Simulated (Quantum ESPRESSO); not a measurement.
# Al: vibrational entropy S against temperature, fitted and tested on a withheld row

This is not the structure that Al takes at ambient pressure and room temperature (fcc); it is a model or a phase of other conditions.

System: Al, 4 Al in the cell, space group P6_3/mmc. Cell as run: a = 2.805, b = 2.805, c = 9.287 Å, angles 90.0, 90.0, 120.0°, 4 atoms. From the study “Al (P6_3/mmc): phonons by linear response”.

Method: DFT LDA, scalar-relativistic, plane waves, PseudoDojo norm-conserving pseudopotentials (Quantum ESPRESSO 7.5). Settings shared by all rows: cutoff 44 Ry, 15×15×4 k-mesh, Marzari-Vanderbilt occupations, smearing width 0.02 Ry, 3×3×1 q-mesh, acoustic sum rule “crystal”, DOS mesh 19×19×5. These are harmonic frequencies at zero temperature: anharmonic shifts and linewidths and thermal expansion are left out. The q mesh stands for a supercell only 8.4 Å across, so branches between the solved wavevectors are rough. The structure comes from a database and need not be the phase that is stable at ambient conditions.

Harmonic thermodynamic functions per atom, summed over the density of states scaled to three modes an atom; melting is ignored.

The table, with one value held back:

| temperature (K) | vibrational entropy S (J/mol-atom/K) |
| --- | --- |
| 0 | 0.00 |
| 50 | 1.28 |
| 100 | 6.72 |
| 200 | 18.47 |
| 300 | ? |
| 400 | 33.99 |
| 500 | 39.33 |
| 600 | 43.75 |
| 700 | 47.52 |
| 800 | 50.80 |
| 900 | 53.71 |
| 1000 | 56.31 |

Fit the rows given and predict the vibrational entropy S at temperature = 300 K.

**Law.** At high temperature the harmonic entropy is S = 3R [ln(T/θ₀) + 1] + b/T², with kθ₀ the geometric mean of ħω, so S − 3R ln T is a straight line in 1/T² (3R = 24.943 J/(mol K), T in K). Only rows from 300 K up are used. In symbols, S − 3R ln T = c0 + c1 (10⁴/T²), with vibrational entropy S in J/mol-atom/K.

**Fit.** Least squares on 7 rows: the means are 0.026951 for 10⁴/T² and -115.819 for S − 3R ln T; the sums about the means are Sxx = 0.00210642 and Sxy = 0.0214792. So c1 = Sxy/Sxx = 10.197 and c0 = -115.819 − c1 × 0.026951 = -116.094.

| temperature (K) | 10⁴/T² | S − 3R ln T | computed | fit | computed − fit |
| --- | --- | --- | --- | --- | --- |
| 400 | 0.0625 | -115.4575 | 33.99 | 33.991 | -0.001 |
| 500 | 0.04 | -115.6835 | 39.33 | 39.327 | 0.003 |
| 600 | 0.027778 | -115.8112 | 43.75 | 43.750 | 0.000 |
| 700 | 0.020408 | -115.8862 | 47.52 | 47.520 | 0.000 |
| 800 | 0.015625 | -115.9369 | 50.80 | 50.802 | -0.002 |
| 900 | 0.012346 | -115.9649 | 53.71 | 53.707 | 0.003 |
| 1000 | 0.01 | -115.9929 | 56.31 | 56.311 | -0.001 |

The intercept is 3R (1 − ln θ₀), so θ₀ = exp(1 − c0/3R) = 286 K, or 198 cm⁻¹.

**Prediction.** At temperature = 300 K, 10⁴/T² = 0.11111, the fit gives S − 3R ln T = -114.9610, so the law predicts 27.311 J/mol-atom/K. The computed value is 27.29 J/mol-atom/K, 0.021 below the prediction (0.1 % of it). The row lies beyond the fitted rows, so this is an extrapolation.

So the prediction fails: the law follows the fitted rows but not this one.

Wall times in the study that this comes from, which may hold more runs than are used here (LDA, Al, 4 atoms, k-mesh 15×15×4, cutoff 44 Ry), on shared hosts:

| program | run | q-mesh | hardware | wall time |
| --- | --- | --- | --- | --- |
| Quantum ESPRESSO's pw.x | SCF | – | 4 MPI ranks of Arm Neoverse V1 | 11 s |
| Quantum ESPRESSO's ph.x | phonons by linear response | 3×3×1 | 4 MPI ranks of Arm Neoverse V1 | 26 min |
| Quantum ESPRESSO's matdyn.x | phonon density of states | 3×3×1 | 1 thread of Arm Neoverse V1 | 6.3 s |

Each time is that of one step. Some steps read the files of earlier runs, which need not all be listed here.

[Hosts, paths, dates, database ids (printed as entryN), source tags and the programs' standing remarks are cut or masked in the printed files.]
